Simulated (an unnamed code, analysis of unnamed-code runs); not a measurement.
**O_Si (A centre) in Si (Fd-3m): charge-transition levels and formation energies**

Wanted: the transition levels of a substitutional impurity in Si (Fd-3m), from a cell of 64 host atoms with 1 Si taken out and 1 O put in.

Method: place-levels on PBE runs: charge-transition levels and formation energies with image-charge correction and potential alignment at the atomic sites, in the unnamed code.

Experimental background.

For Si, diamond cubic (unstructured n-type silicon wafer, reference for black silicon, 300 K), “Enhanced near-infrared absorber: two-step fabricated structured black silicon and its device application” (2018, pmc:6179974) gives, by absorptance spectroscopy with Tauc analysis: band gap (indirect optical gap from Tauc plot of Kubelka-Munk function) 1.12 eV [Extrapolated Tauc tangent of Kubelka-Munk function at room temperature; phonon-assisted …].

### 1. Starting point

The cell holds 64 atoms: 63 Si and 1 O. Cell: a = 10.940 Å, b = 10.940 Å, c = 10.940 Å, α = 90.0°, β = 90.0°, γ = 90.0°. It derives from Si (space group Fd-3m). Nearest the centre at fractional (0.500, 0.500, 0.500): O57 at 0.00 Å, Si16 at 2.37 Å, Si38 at 2.37 Å, Si23 at 2.37 Å, Si61 at 2.37 Å, Si28 at 3.87 Å, Si19 at 3.87 Å, Si12 at 3.87 Å.

As a file:

```xyz
64
Lattice="10.9396 0.0000 0.0000 0.0000 10.9396 0.0000 0.0000 0.0000 10.9396" Properties=species:S:1:pos:R:3 pbc="T T T"
Si    0.0000    0.0000    0.0000
Si    0.0000    2.7349    2.7349
Si    2.7349    0.0000    2.7349
Si    2.7349    2.7349    0.0000
Si    1.3675    1.3675    1.3675
Si    1.3675    4.1024    4.1024
Si    4.1024    1.3675    4.1024
Si    4.1024    4.1024    1.3675
Si    0.0000    0.0000    5.4698
Si    0.0000    2.7349    8.2047
Si    2.7349    0.0000    8.2047
Si    2.7349    2.7349    5.4698
Si    1.3675    1.3675    6.8373
Si    1.3675    4.1024    9.5722
Si    4.1024    1.3675    9.5722
Si    4.1024    4.1024    6.8373
Si    0.0000    5.4698    0.0000
Si    0.0000    8.2047    2.7349
Si    2.7349    5.4698    2.7349
Si    2.7349    8.2047    0.0000
Si    1.3675    6.8373    1.3675
Si    1.3675    9.5722    4.1024
Si    4.1024    6.8373    4.1024
Si    4.1024    9.5722    1.3675
Si    0.0000    5.4698    5.4698
Si    0.0000    8.2047    8.2047
Si    2.7349    5.4698    8.2047
Si    2.7349    8.2047    5.4698
Si    1.3675    6.8373    6.8373
Si    1.3675    9.5722    9.5722
Si    4.1024    6.8373    9.5722
Si    4.1024    9.5722    6.8373
Si    5.4698    0.0000    0.0000
Si    5.4698    2.7349    2.7349
Si    8.2047    0.0000    2.7349
Si    8.2047    2.7349    0.0000
Si    6.8373    1.3675    1.3675
Si    6.8373    4.1024    4.1024
Si    9.5722    1.3675    4.1024
Si    9.5722    4.1024    1.3675
Si    5.4698    0.0000    5.4698
Si    5.4698    2.7349    8.2047
Si    8.2047    0.0000    8.2047
Si    8.2047    2.7349    5.4698
Si    6.8373    1.3675    6.8373
Si    6.8373    4.1024    9.5722
Si    9.5722    1.3675    9.5722
Si    9.5722    4.1024    6.8373
Si    5.4698    5.4698    0.0000
Si    5.4698    8.2047    2.7349
Si    8.2047    5.4698    2.7349
Si    8.2047    8.2047    0.0000
Si    6.8373    6.8373    1.3675
Si    6.8373    9.5722    4.1024
Si    9.5722    6.8373    4.1024
Si    9.5722    9.5722    1.3675
O     5.4698    5.4698    5.4698
Si    5.4698    8.2047    8.2047
Si    8.2047    5.4698    8.2047
Si    8.2047    8.2047    5.4698
Si    6.8373    6.8373    6.8373
Si    6.8373    9.5722    9.5722
Si    9.5722    6.8373    9.5722
Si    9.5722    9.5722    6.8373
```

Screening for the image-charge correction: ε∞ = 12.98, ε0 = 12.98, from a response run on this crystal (DFPT, PBE) at that run's own cell.

The cell's shortest repeat is 10.9 Å.

### 2. The runs of each charge state

A transition level is the Fermi level at which two charge states cost the same, so each charge needs its own total energy, at its own relaxed structure.

Random displacements of about 0.3 Å break the site symmetry at the start, so that the relaxation can reach a distorted minimum if there is one. Forces are taken at the zone centre alone. The cell holds 1 electron more than the neutral one, with a uniform background that keeps it neutral on the whole. The electron count is odd, so at least one spin is unpaired; this run locks the moment at 1 μB.

The sampling was tested on the host first: at the k-points planned (1x1x1 Gamma-centred) its energy lies 0.104 eV an atom from the dense-mesh value, so the final energies take a denser sampling.

One state's input; the others differ in charge, spin, start and seed, and in occupations where the table says so.

qm1_M1.relax_smeared/input.yaml reads:

```yaml
crystal:
  lattice:
    - [5.46982097, 0.0, 0.0]
    - [0.0, 5.46982097, 0.0]
    - [0.0, 0.0, 5.46982097]
  atoms:
    - { symbol: Si, position: [0.0, 0.0, 0.0] }
    - { symbol: Si, position: [0.0, 0.5, 0.5] }
    - { symbol: Si, position: [0.5, 0.0, 0.5] }
    - { symbol: Si, position: [0.5, 0.5, 0.0] }
    - { symbol: Si, position: [0.25, 0.25, 0.25] }
    - { symbol: Si, position: [0.25, 0.75, 0.75] }
    - { symbol: Si, position: [0.75, 0.25, 0.75] }
    - { symbol: Si, position: [0.75, 0.75, 0.25] }
  supercell: [2, 2, 2]
  defects: [{ substitution: { at: 56, symbol: O } }]
total_charge: -1
basis:
  ecutwfc: 420
  xc_grid: 2
hamiltonian:
  xc: pbe
kpoints:
  mp_grid: { grid: [1, 1, 1] }
magnetization:
  spin_polarized: true
  initial_magnetization: 1
  spin_locking: { lock_magnetization: hard }
scf:
  occupations: { method: fermi_dirac, width: 0.01 }
  max_iter: 80
output:
  forces: true
  charged_corrections: { epsilon: 12.98, static_epsilon: 12.98 }
relax:
  f_tol: 0.01
  max_steps: 80
  random_displacement: { amplitude: 0.3, seed: 3809 }
checkpoint:
  write: "../qm1_M1.relax_smeared.run"
  compress: false
  write_wavefunctions: true
  write_every: 100000
```

The run is started by

```bash
$ dft run input.yaml --threads 4 --pin off --max-ram 8478MiB --backend cpu --events-out ev --progress --plain --runs-dir out
```

Defect states can disperse in a cell of this size, so the energy is taken again at a 2×2×2 shifted mesh, on the relaxed structure.

The run of this state that the levels use, under PBE:

qm1_M1.point/input.yaml reads:

```yaml
crystal:
  checkpoint: "../qm1_M1.relax_smeared.run"
  host: checkpoint
total_charge: -1
basis:
  ecutwfc: 420
  xc_grid: 2
hamiltonian:
  xc: pbe
kpoints:
  mp_grid: { grid: [2, 2, 2], shift: [0.5, 0.5, 0.5] }
magnetization:
  spin_polarized: true
  initial_magnetization: 1
  spin_locking: { lock_magnetization: hard }
scf:
  occupations: { method: fermi_dirac, width: 0.01 }
  max_iter: 80
output:
  forces: true
  eigenvalues: true
  charged_corrections:
    epsilon: 12.98
    static_epsilon: 12.98
    defect_position: [0.5, 0.5, 0.5]
  eigenstates: { localisation: true }
  populations: true
  efg: {}
checkpoint:
  read: "../qm1_M1.relax_smeared.run"
  write: "../qm1_M1.point.run"
  compress: false
  write_wavefunctions: false
  write_every: 100000
```

Relaxations under PBE at the zone centre alone; times on 4 threads of Arm Neoverse V2, shared host:

| charge | moment (μB) | occupations | outcome | steps | largest displacement against the far atoms (Å) | time |
| --- | --- | --- | --- | --- | --- | --- |
| 0 | 0 | fermi-dirac | converged | 11 | 1.01 | 70 s |
| −1 | 1 | fermi-dirac | converged | 15 | 0.99 | 3.9 min |
| 0 | 2 | fermi-dirac | converged | 10 | 1.02 | 2.8 min |

Single points under PBE at a 2×2×2 shifted mesh; times on 4 threads of Arm Neoverse V2, shared host:

| charge | moment (μB) | occupations | outcome | time |
| --- | --- | --- | --- | --- |
| 0 | 0 | fermi-dirac | converged | 89 s |
| −1 | 1 | fermi-dirac | converged | 3.2 min |
| 0 | 2 | fermi-dirac | converged | 3.3 min |

Distances (Å) from O57 to the nearest atoms after relaxation with PBE:

| charge | moment (μB) | 1. | 2. | 3. | 4. | 5. | 6. |
| --- | --- | --- | --- | --- | --- | --- | --- |
| −1 | 1 | Si 1.71 | Si 1.71 | Si 3.12 | Si 3.12 | Si 3.25 | Si 3.25 |
| 0 | 0 | Si 1.71 | Si 1.71 | Si 3.22 | Si 3.23 | Si 3.24 | Si 3.24 |
| 0 | 2 | Si 1.70 | Si 1.70 | Si 3.14 | Si 3.14 | Si 3.24 | Si 3.24 |

### 3. Placing the levels, PBE

A charged cell interacts with its images and the background, and its potential has another zero than the host's. place-levels removes the first by a point-charge model, screened by the static dielectric constant since the ions have relaxed around the charge, and the second by comparing potentials at atoms far from the defect.

The host is a run of the defect-free crystal in the same cutoffs, grids and k-points, so that basis and sampling errors cancel in part in the differences. Its band edges come from a run of the primitive cell that searches the zone for them. Chemical potentials are energies per atom of Si (diamond) and O (O2 molecule), run with the same functional and cutoff.

levels.point.yaml reads:

```yaml
host:
  run: host.point.run
  levels_from: { run: edges.point.run }
states: [q0.point.run, qm1_M1.point.run, q0_M2.point.run]
geometry_from:
  q0.point.run: q0.relax_smeared.run
  qm1_M1.point.run: qm1_M1.relax_smeared.run
  q0_M2.point.run: q0_M2.relax_smeared.run
chemical_potentials:
  Si:
    energy: -635.809351
    dataset: "<sha256 of the dataset>"
  O:
    energy: -564.96818
    dataset: "<sha256 of the dataset>"
epsilon: 12.98
static_epsilon: 12.98
vertical:
  - { from: qm1_M1.point.run, to: qm1_M1.point_neutral.run }
```

The run is started by

```bash
$ dft place-levels levels.point.yaml -- --threads 4 --pin off --max-ram 8478MiB
```

Numbers of over 12 decimals in the logs are rounded to 6 here.

The program printed:

```text
[... repeated set-up lines and file paths are left out, and long positions are rounded to six places ...]
(0/-1) 0.527 eV above the valence edge, 0.081 eV under the conduction edge
formation energy of charge 0: -0.311 eV with the Fermi level at the valence edge
formation energy of charge -1: +0.217 eV with the Fermi level at the valence edge
vertical -1 to 0: no energy, since no alignment is typed
  the change from vertical[0].from (qm1_M1.point.run) to vertical[0].to (qm1_M1.point_neutral.run): by its spins about the atoms it stands at 0.500 0.644 0.502, with an rms radius of about 3.8 Å (2.4 1.7 2.4 Å across the planes of the cell's vectors); [...]
  edges by pbe of host.levels_from (edges.point.run), its mesh sampled to repeats of 34.81 Å (the valence edge +0.283 eV and the conduction edge -0.321 eV from those of the host's own run), gap 0.609 eV; the host is sampled to repeats of 30.94 Å
  the defect's cells are sampled to repeats of 30.94 Å, like sampling
  charge 0: +0.000 eV for its dipole among its images, +0.000 omitted
  charge -1: -40614.7016 eV with its correction of +0.230 eV, at epsilon 12.98, aligned at sites: -0.0864 eV, mean over 35 atomic sites at or beyond 5.47 Å from the defect at [0.5000, 0.5000, 0.5000], with -0.000000 for the charge's moments and without [...]
  charge 0: states[2] (q0_M2.point.run) stands 0.255 eV higher, with a moment of 2.00 μB against 0.00
  of states[1] (qm1_M1.point.run): how wide its charge is, is not read beside other atoms or cores, and a band state would take no correction. [...]
  of states[2] (q0_M2.point.run): its displacements don't fall off away from the defect: farther atoms stand 0.021 Å off the host's places. [...]
  of vertical[0].from (qm1_M1.point.run): its moments are held at its close (magnetization.spin_locking), by a field of 0.018 eV a Bohr magneton, and its energy and levels are of the state that this holds: a run that lets them go can end lower; [...]
```

Elapsed: 0.31 s, on 4 threads of Arm Neoverse V2, shared host.

Levels between the charges placed, in eV above the valence top:

|  | gap (eV) | (0/−1) |
| --- | --- | --- |
| PBE | 0.61 | 0.53 |

Corrections by state:

| charge | moment (μB) | image terms and alignment (eV) | band filling (eV) | ε used | over the lowest of its charge, as the program ranks them, band filling apart (eV) |
| --- | --- | --- | --- | --- | --- |
| 0 | 0.0 | 0.000 | - | - | 0.000 |
| −1 | 1.0 | 0.230 | - | 12.98 | 0.000 |
| 0 | 2.0 | 0.000 | - | - | 0.255 |

The charged structures listed were also run neutral, and place-levels reads from each pair, by the potential or the spins, how wide the charge is by which they differ; that can be the carrier of either run.

| charge | rms radius (Å) | spread where it is widest against the cell (Å) | wide from (Å) | reading |
| --- | --- | --- | --- | --- |
| −1 | 3.8 | 2.45 | 1.89 | wide |

The neutral runs of these pairs need not share the spin of the lowest neutral state, and very wide values only mean spread over the cell.

From the program's caveats on the states, each cut to its opening words:

- charge −1 (1 μB): how wide its charge is, is not read beside other atoms or cores, and a band state would take no correction
- charge −1 (1 μB): its moments are held at its close (magnetization.spin_locking), by a field of 0.018 eV a Bohr magneton, and its energy and levels are of the state that this [...]
- charge 0 (2 μB): its displacements don't fall off away from the defect: farther atoms stand 0.021 Å off the host's places
- charge 0 (2 μB): its moments are held at its close (magnetization.spin_locking), by a field of 0.110 eV a Bohr magneton, and its energy and levels are of the state that this [...]

Formation energies (eV), elemental references (Δμ(Si) = 0.00 eV, Δμ(O) = 0.00 eV):

| charge | Fermi level at the valence top | at the conduction bottom |
| --- | --- | --- |
| 0 | -0.31 | -0.31 |
| −1 | 0.22 | -0.39 |

### 4. Results

```yaml
gap_of_the_host: 0.61 eV (PBE)
level_0_minus_1: 0.53 eV above the valence top
lowest_of_the_charges_placed_just_above_the_valence_top_0p02_ev: 0
lowest_of_the_charges_placed_just_below_the_conduction_bottom_0p02_ev: −1
lowest_formation_energy_at_mid_gap_of_the_charges_run_elemental_references: -0.31 eV
standing_of_these_levels: doubtful, see below
```

What this shows: Of the charges placed (−1 and 0), the lowest changes at 0.53 eV (0/−1) above the valence top, in a gap of 0.61 eV. A neutral run at a charged structure lies 0.02 eV below the neutral state placed. Unless it holds a band carrier, charge 0 isn't at its lowest here, and with that energy the steps would read (0/−1) 0.55 eV, which can change which charges are lowest. (0/−1) lies nearer to a band edge than the share of the finite-size correction in it (0.23 eV), and that correction holds for a localised charge alone. (0/−1) lies 0.08 eV from a band edge, less than the doubt on such levels. Charges above 0 and below −1 were not placed, so these runs say nothing of levels that involve them. States placed: 0 at 0 μB and 2 μB; −1 at 1 μB. Other spin states or structures, where not listed, weren't placed. At charge −1 and 0 the atom put in ends up to 1.0 Å from its starting place, so the name tells the start alone and the levels can join different sites. O is taken at its element; compounds, which aren't counted here, bound the chemical potentials and would shift these formation energies. The lowest formation energy (elemental references) is negative across the gap, so the defect would form by itself: these chemical potentials lie beyond what competing compounds allow, or the host is unstable against it. What this leaves open: PBE makes the gap too small and tends to spread out bound carriers; where a gas molecule sets a chemical potential or the host's formation energy, its binding is uncorrected; force components of up to 0.35 eV/Å remain in a run at the final settings.

Comparison with the measured values:

```
                             quantity  measured              PBE
band gap (least gap of the host) (eV)      1.12  0.61 (-0.51 eV)
```

Measured values from pmc:6179974 (2018).

**Verdict.** The band gap is off by -0.51 eV: a clear miss. Local and semilocal functionals usually give gaps below the measured ones. An optical gap can lie under the band gap by the exciton's binding. Zero-point and thermal motion shift the measured gap.

[Logs are printed without paths, hosts, clocks, repeated set-up lines and the standing remarks that a program may print on its own settings, such as how far it seeks lower states.]

[Hosts, paths, dates, database ids (printed as entryN), source tags and the programs' standing remarks are cut or masked in the printed files.]

[Where a table of states has a column of steps, it counts the stored structures, which are thinned; the runs took as many ionic steps or more.]

[A defect's name tells the site on which it was built; relaxed atoms can leave that site.]

[For some hosts the program warned that the k-mesh of the response run may be too coarse for force constants and the static dielectric constant; such warnings are not shown here.]
